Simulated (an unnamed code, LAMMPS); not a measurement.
## Gaps and forces of 47In2O3-53ZnO (mol %) with crystalline order left by the classical run (65 atoms) up the ladder of functionals

Aim: see how levels and forces of 47In2O3-53ZnO (mol %) with crystalline order left by the classical run (65 atoms) change from semilocal to hybrid functionals, and at what cost.

Calculated with the unnamed code; Kohn-Sham DFT, PBE, PAW (set soft_2), plane waves.

Report form: the programs' logs are mostly left out.

### Step 1. Starting point

The cell holds 65 atoms: 18 In, 10 Zn and 37 O. Its edges and angles: a = 9.441 Å, b = 9.441 Å, c = 9.441 Å, α = 90.0°, β = 90.0°, γ = 90.0°. 65 atoms (18 Sc, 10 Zn, 37 O) placed at random at 4.13 g/cm³, melted at 5000 K for 10 ps at fixed volume with the Morse and Coulomb pair potential with partial charges (Pedone, Malavasi, Menziani, Cormack and Segre, J. Phys. Chem. B 110, 11780 (2006)). Quenched from 5000 K to 300 K at 300 K/ps and fixed volume, held 10 ps at zero pressure, then minimised at fixed cell. Then Sc was replaced by In and the cell scaled by 1.027 (the potential has no terms for the new elements, so the cell is a start for a DFT relaxation).

Limits known from the start: The quench rate of 300 K/ps is orders of magnitude faster than experiment, which tends to freeze in extra defects. The starting topology of bonds comes from the classical model, and needn't be the one that DFT or experiment would give. The Brillouin zone is sampled at Γ only, in a cell whose shortest periodic width is 9 Å.

### Step 2. How the cell was made

A classical potential makes the cell, at a small fraction of what the same run would cost in DFT.

This step: classical MD, Morse and Coulomb pair potential with partial charges (Pedone, Malavasi, Menziani, Cormack and Segre, J. Phys. Chem. B 110, 11780 (2006)) (LAMMPS 22 Jul 2025 - Update 4).

Contents of in.lmp:

```
# melt-quench of Sc18Zn10O37
units metal
atom_style charge
boundary p p p
region box block 0 9.3798 0 9.3798 0 9.3798
create_box 3 box
mass 1 44.9559   # Sc
mass 2 65.3800   # Zn
mass 3 15.9990   # O
create_atoms 1 random 18 57950 NULL overlap 1.5 maxtry 2000
create_atoms 2 random 10 57957 NULL overlap 1.5 maxtry 2000
create_atoms 3 random 37 57964 NULL overlap 1.5 maxtry 2000
pair_style hybrid/overlay pedone 5.5 coul/long 8.0
pair_coeff * * coul/long
pair_coeff 1 3 pedone 0.000333 3.144445 3.200000 2.6   # Sc-O
pair_coeff 2 3 pedone 0.001221 3.150679 2.851850 1   # Zn-O
pair_coeff 3 3 pedone 0.042395 1.379316 3.618701 22   # O-O
set type 1 charge 1.8
set type 2 charge 1.2
set type 3 charge -1.2
kspace_style pppm 1.0e-4
neigh_modify delay 0 every 1 check yes
thermo_style custom step time temp pe press density
thermo_modify norm yes
timestep 0.002
thermo 100
min_style cg
minimize 1e-4 1e-4 200 2000
reset_timestep 0
velocity all create 5000 57951 mom yes dist gaussian
fix lim all nve/limit 0.05
fix lan all langevin 5000 5000 0.2 57952 zero yes
thermo 500
run 1000 post no
# [... 10 lines left out ...]
thermo 1666
fix md all npt temp 300 300 0.2 iso 0 0 2
run 5000 post no
unfix md
thermo 100
min_style cg
minimize 0 1e-3 2000 20000
write_dump all custom glass.dump id type xs ys zs modify sort id
```

Command:

```sh
lmp -in in.lmp -log none -nocite
```

### Step 3. Plane-wave single point

The first run fixes the reference, at a cutoff of 420 eV.

Contents of input.yaml:

```yaml
crystal:
  lattice:
    - [9.44147, 0.0, 0.0]
    - [0.0, 9.44147, 0.0]
    - [0.0, 0.0, 9.44147]
  atoms:
    - { symbol: In, position: [0.25731, 0.69514, 0.19767] }
    - { symbol: In, position: [0.43741, 0.20591, 0.42237] }
    - { symbol: In, position: [0.59758, 0.69237, 0.21599] }
    - { symbol: In, position: [0.92576, 0.02496, 0.22294] }
    - { symbol: In, position: [0.60454, 0.35834, 0.72228] }
    - { symbol: In, position: [0.37291, 0.86519, 0.49955] }
    - { symbol: In, position: [0.09379, 0.52257, 0.46431] }
    - { symbol: In, position: [0.07831, 0.57865, 0.89532] }
[... 53 atom lines left out ...]
    - { symbol: O, position: [0.59676, 0.34611, 0.49003] }
    - { symbol: O, position: [0.17781, 0.91489, 0.61081] }
    - { symbol: O, position: [0.75386, 0.85003, 0.69771] }
    - { symbol: O, position: [0.73662, 0.51085, 0.21061] }
kpoints:
  mp_grid: { grid: [1, 1, 1] }
hamiltonian:
  xc: pbe
scf:
  occupations: { method: gaussian, width: 0.05 }
output:
  forces: true
  stress: true
  populations: true
  dos:
    method: { smearing: { sigma: 0.08 } }
    de: 0.1
    projected: { site_lists: { In: [In], O: [O], Zn: [Zn] } }
  eigenvalues: true
  write_density: true
  write_potential: true
  volumetric_format: npy
```

Command:

```sh
dft run input.yaml --threads 4 --pin off --max-ram 8192MiB --backend cpu --events-out ev --progress --plain --runs-dir out
```

It took 8.4 s on 4 threads of Intel Xeon Platinum 8488C (Sapphire Rapids), shared host; peak memory 1.2 GiB.

Numbers from this run:

```yaml
free_energy: -154940.2017 eV
free_energy_per_atom: -2383.6954 eV/atom
scf_cycles: 10
pressure: 1.691 GPa
r_m_s_force_component: 0.3512 eV/Å
longest_force: 1.498 eV/Å
fermi_energy: 8.429 eV
spacing_of_highest_filled_and_lowest_empty_level: 0.3136 eV
spilling_of_the_projection: 0.00488
```

The r.m.s. force component of 0.35 eV/Å and the pressure of 1.7 GPa set the scale for the differences below.

### Step 4. Functional HSE06

HSE06 mixes in a quarter of exact exchange at short range, which counters self-interaction, at a higher cost.

This step: Kohn-Sham DFT, HSE06, PAW (set soft_2), plane waves (unnamed code).

Edit input.yaml of step 3 so:

```diff
@@ -10,3 +10,3 @@
 hamiltonian:
-  xc: pbe
+  xc: hse06
 scf:
@@ -22,4 +22 @@
   eigenvalues: true
-  write_density: true
-  write_potential: true
-  volumetric_format: npy
```

Run time: 2.7 min. Hardware: 4 threads; peak memory 2.8 GiB; 9.7 min of CPU time.

The program notes that the exchange threshold is loose for the stress and the SCF threshold is loose for the stress.

Forces differ from the reference by 112 meV/Å r.m.s., 32 % of their size; the pressure by -6.4 GPa and the gap by +1.5 eV. It took 2.7 min and 24 cycles; the reference's time can't be set against it, since the two runs asked for unlike analyses.

The run gave:

* free energy: -155003.6265 eV
* free energy per atom: -2384.6712 eV/atom
* SCF cycles: 24
* pressure: -4.744 GPa
* r.m.s. force component: 0.3344 eV/Å
* longest force: 1.47 eV/Å
* Fermi energy: 8.025 eV
* gap (highest filled to lowest empty level): 1.831 eV
* spilling of the projection: 0.005142

Length of the force by element and coordination:

```tsv
element	coordination	atoms	mean length of the force (eV/Å)	spread	least	most
In	all	18	0.655	0.285	0.198	1.47
In	4	2	1.17	0.298	0.875	1.47
In	5	6	0.695	0.137	0.562	0.881
In	6	10	0.527	0.216	0.198	0.981
O	all	37	0.489	0.212	0.129	1.02
O	3	5	0.643	0.268	0.221	1.02
O	4	29	0.453	0.193	0.129	0.853
O	5	3	0.584	0.116	0.430	0.709
Zn	all	10	0.428	0.162	0.135	0.687
Zn	4	3	0.524	0.128	0.362	0.675
Zn	5	6	0.395	0.169	0.135	0.687
Zn	6	1	0.339	0	0.339	0.339
```

Löwdin charges by element and coordination (they lack the spilled electrons, 0.046 e an atom on average):

```tsv
element	coordination	atoms	mean charge (e)	spread	least	most
In	all	18	1.21	0.0503	1.13	1.30
In	4	2	1.27	0.006	1.27	1.28
In	5	6	1.23	0.0521	1.13	1.30
In	6	10	1.18	0.031	1.13	1.25
O	all	37	-0.919	0.0879	-1.14	-0.793
O	3	5	-0.884	0.051	-0.943	-0.825
O	4	29	-0.91	0.0816	-1.11	-0.793
O	5	3	-1.06	0.0564	-1.14	-1.01
Zn	all	10	1.52	0.0188	1.49	1.56
Zn	4	3	1.53	0.0242	1.50	1.56
Zn	5	6	1.52	0.0169	1.49	1.54
Zn	6	1	1.53	0	1.53	1.53
```

Density of states as counts of states in windows of 1 eV (from the Fermi level), total and the larger projections:

```tsv
from (eV)	to (eV)	total	O p	Zn d	In p	In s	In d
-14	-13	16.4	0.3	0.0	0.1	0.0	14.2
-13	-9	0.0	0.0	0.0	0.0	0.0	0.0
-9	-8	1.3	0.2	1.1	0.0	0.0	0.0
-8	-7	71.7	9.3	58.9	0.7	1.8	0.2
-7	-6	41.8	8.8	28.8	0.7	2.6	0.2
-6	-5	31.0	18.6	4.3	2.0	3.4	0.4
-5	-4	38.5	28.2	2.2	4.0	0.9	0.5
-4	-3	35.0	28.9	1.1	2.9	0.3	0.4
-3	-2	48.2	43.5	1.1	1.6	0.2	0.6
-2	-1	51.7	47.6	1.7	0.5	0.1	0.8
-1	0	2.8	2.6	0.1	0.0	0.0	0.0
0	1	1.9	0.1	0.0	0.0	0.9	0.0
1	2	0.1	0.0	0.0	0.0	0.0	0.0
2	3	0.0	0.0	0.0	0.0	0.0	0.0
3	4	1.2	0.3	0.0	0.2	0.4	0.0
4	5	13.9	3.7	0.0	2.6	4.6	0.0
```

The curve was stored every 0.100 eV, coarse against its broadening of 0.08 eV, so these counts are rough.

Between -21 and -14 eV lie 238 more states.

The levels nearest the highest filled one (over half full), pooled over k-points and spins:

```tsv
level less the highest filled one (eV)	occupation
-0.300	2
-0.213	2
-0.192	2
-0.136	2
-0.0993	2
0	2
1.83	0
4.92	0
5.02	0
5.21	0
5.30	0
5.33	0
```

### Step 5. Functional r2SCAN (500 eV)

The meta-GGA r2SCAN uses the kinetic energy density as well as the density and its gradient. Besides, the cutoff goes from 420 to 500 eV.

This step: Kohn-Sham DFT, r2SCAN, PAW (set soft_2), plane waves (unnamed code).

Edit input.yaml of step 4 so:

```diff
@@ -10,3 +10,3 @@
 hamiltonian:
-  xc: hse06
+  xc: r2scan
 scf:
```

Wall time 21 s (4 threads); peak memory 2.5 GiB; 80 s of CPU time.

Forces differ from the reference by 58 meV/Å r.m.s., 17 % of their size; the pressure by -6.1 GPa and the gap by +0.49 eV. It took 21 s and 11 cycles; the reference's time can't be set against it, since the two runs asked for unlike analyses.

### Step 6. Functional LDA

LDA has no gradient correction and tends to overbind.

This step: Kohn-Sham DFT, LDA, PAW (set soft_2), plane waves (unnamed code).

Edit input.yaml of step 5 so:

```diff
@@ -10,3 +10,3 @@
 hamiltonian:
-  xc: r2scan
+  xc: lda
 scf:
```

The job ended after 9.7 s (4 threads; peak memory 1.2 GiB; 34 s of CPU time).

Forces differ from the reference by 122 meV/Å r.m.s., 35 % of their size; the pressure by -11 GPa and the gap by -0.093 eV.

### Step 7. Functional PBE0

PBE0 mixes in a quarter of exact exchange at all ranges.

This step: Kohn-Sham DFT, PBE0, PAW (set soft_2), plane waves (unnamed code).

Edit input.yaml of step 6 so:

```diff
@@ -10,3 +10,3 @@
 hamiltonian:
-  xc: lda
+  xc: pbe0
 scf:
```

Wall time 2.4 min (4 threads); peak memory 2.8 GiB; 8.9 min of CPU time.

Forces differ from the reference by 111 meV/Å r.m.s., 32 % of their size; the pressure by -6.6 GPa and the gap by +2.3 eV. It took 2.4 min and 24 cycles; the reference's time can't be set against it, since the two runs asked for unlike analyses.

### Step 8. Functional PBEsol

PBEsol restores the gradient expansion of exchange for slowly varying densities and usually gives shorter bonds in solids than PBE.

This step: Kohn-Sham DFT, PBEsol, PAW (set soft_2), plane waves (unnamed code).

Edit input.yaml of step 7 so:

```diff
@@ -10,3 +10,3 @@
 hamiltonian:
-  xc: pbe0
+  xc: pbesol
 scf:
```

Run time: 8.2 s. Hardware: 4 threads; peak memory 1.2 GiB; 30 s of CPU time.

Forces differ from the reference by 59 meV/Å r.m.s., 17 % of their size; the pressure by -5.8 GPa and the gap by -0.070 eV.

### Step 9. Functional B3LYP

B3LYP mixes in a fifth of exact exchange at all ranges, with LYP correlation.

This step: Kohn-Sham DFT, B3LYP, PAW (set soft_2), plane waves (unnamed code).

Edit input.yaml of step 8 so:

```diff
@@ -10,3 +10,3 @@
 hamiltonian:
-  xc: pbesol
+  xc: b3lyp
 scf:
```

Wall time 2 min (4 threads); peak memory 2.8 GiB; 7.6 min of CPU time.

Forces differ from the reference by 75 meV/Å r.m.s., 21 % of their size; the pressure by -1.7 GPa and the gap by +1.9 eV. It took 2 min and 23 cycles; the reference's time can't be set against it, since the two runs asked for unlike analyses.

### Step 10. What each setting buys

Each row is set against the plane-wave reference (Kohn-Sham DFT, PBE, PAW (set soft_2), plane waves; r.m.s. force component 0.351 eV/Å). Times are for 4 threads of Intel Xeon Platinum 8488C (Sapphire Rapids), shared host. The reference's time includes grids, which some other runs skip.

```tsv
run	Δ force, r.m.s. (meV/Å)	share of r.m.s. force (%)	Δ pressure (GPa)	Δ gap (eV)	cycles	time	host memory (GiB)
reference	-	-	-	-	10	8.4 s	1.2
functional HSE06	112	31.9	-6.44	1.52	24	2.7 min	2.8
functional r2SCAN (500 eV)	58.5	16.7	-6.12	0.485	11	21 s	2.5
functional LDA	122	34.8	-10.8	-0.0933	12	9.7 s	1.2
functional PBE0	111	31.6	-6.59	2.25	24	2.4 min	2.8
functional PBEsol	58.9	16.8	-5.84	-0.0701	12	8.2 s	1.2
functional B3LYP	74.6	21.2	-1.74	1.85	23	2 min	2.8
```

### Step 11. What the reference run shows

The comparisons rest on this run, so its electronic structure is set out here.

Neighbours are counted within 2.62 Å (O-In), 2.50 Å (O-Zn).

Length of the force by element and coordination:

```tsv
element	coordination	atoms	mean length of the force (eV/Å)	spread	least	most
In	all	18	0.637	0.300	0.149	1.50
In	4	2	1.23	0.266	0.965	1.50
In	5	6	0.685	0.169	0.453	0.893
In	6	10	0.489	0.191	0.149	0.865
O	all	37	0.560	0.218	0.114	0.982
O	3	5	0.673	0.251	0.264	0.969
O	4	29	0.531	0.213	0.114	0.982
O	5	3	0.651	0.0773	0.542	0.708
Zn	all	10	0.394	0.145	0.226	0.671
Zn	4	3	0.502	0.158	0.290	0.671
Zn	5	6	0.346	0.118	0.226	0.545
Zn	6	1	0.359	0	0.359	0.359
```

Löwdin charges by element and coordination (they lack the spilled electrons, 0.043 e an atom on average):

```tsv
element	coordination	atoms	mean charge (e)	spread	least	most
In	all	18	1.11	0.0484	1.03	1.20
In	4	2	1.17	0.0053	1.17	1.18
In	5	6	1.13	0.0526	1.03	1.20
In	6	10	1.08	0.0286	1.03	1.14
O	all	37	-0.860	0.0864	-1.08	-0.737
O	3	5	-0.823	0.0494	-0.880	-0.762
O	4	29	-0.851	0.0798	-1.05	-0.737
O	5	3	-1.00	0.0557	-1.08	-0.95
Zn	all	10	1.47	0.0214	1.44	1.51
Zn	4	3	1.47	0.0287	1.44	1.51
Zn	5	6	1.47	0.0182	1.44	1.49
Zn	6	1	1.48	0	1.48	1.48
```

Density of states as counts of states in windows of 1 eV (from the Fermi level), total and the larger projections:

```tsv
from (eV)	to (eV)	total	O p	Zn d	In p	In s
-10	-7	0.0	0.0	0.0	0.0	0.0
-7	-6	14.9	6.5	4.7	0.4	2.5
-6	-5	70.8	16.8	47.1	1.7	3.3
-5	-4	59.4	17.4	34.1	2.0	3.0
-4	-3	43.5	28.3	6.6	4.3	0.9
-3	-2	38.4	31.1	2.3	2.9	0.3
-2	-1	53.8	47.9	2.2	1.5	0.2
-1	0	41.3	37.2	2.2	0.4	0.1
0	1	2.0	0.2	0.0	0.0	0.8
1	2	0.0	0.0	0.0	0.0	0.0
2	3	0.1	0.0	0.0	0.0	0.0
3	4	15.0	4.7	0.0	2.4	4.7
4	5	17.0	4.2	0.0	3.3	4.6
```

The curve was stored every 0.10 eV, coarse against its broadening of 0.08 eV, so these counts are rough.

Between -19 and -10 eV lie 254 more states.

The levels nearest the highest filled one (over half full), pooled over k-points and spins:

```tsv
level less the highest filled one (eV)	occupation
-0.319	2
-0.223	2
-0.163	2
-0.154	2
-0.0584	2
0	2
0.314	0
3.28	0
3.39	0
3.54	0
3.64	0
3.66	0
```

(Continued in part 2 of 2.)

[Logs are printed without paths, hosts, clocks, repeated set-up lines and the standing remarks that a program may print on its own settings, such as how far it seeks lower states.]

[Hosts, paths, dates, database ids (printed as entryN), source tags and the programs' standing remarks are cut or masked in the printed files.]
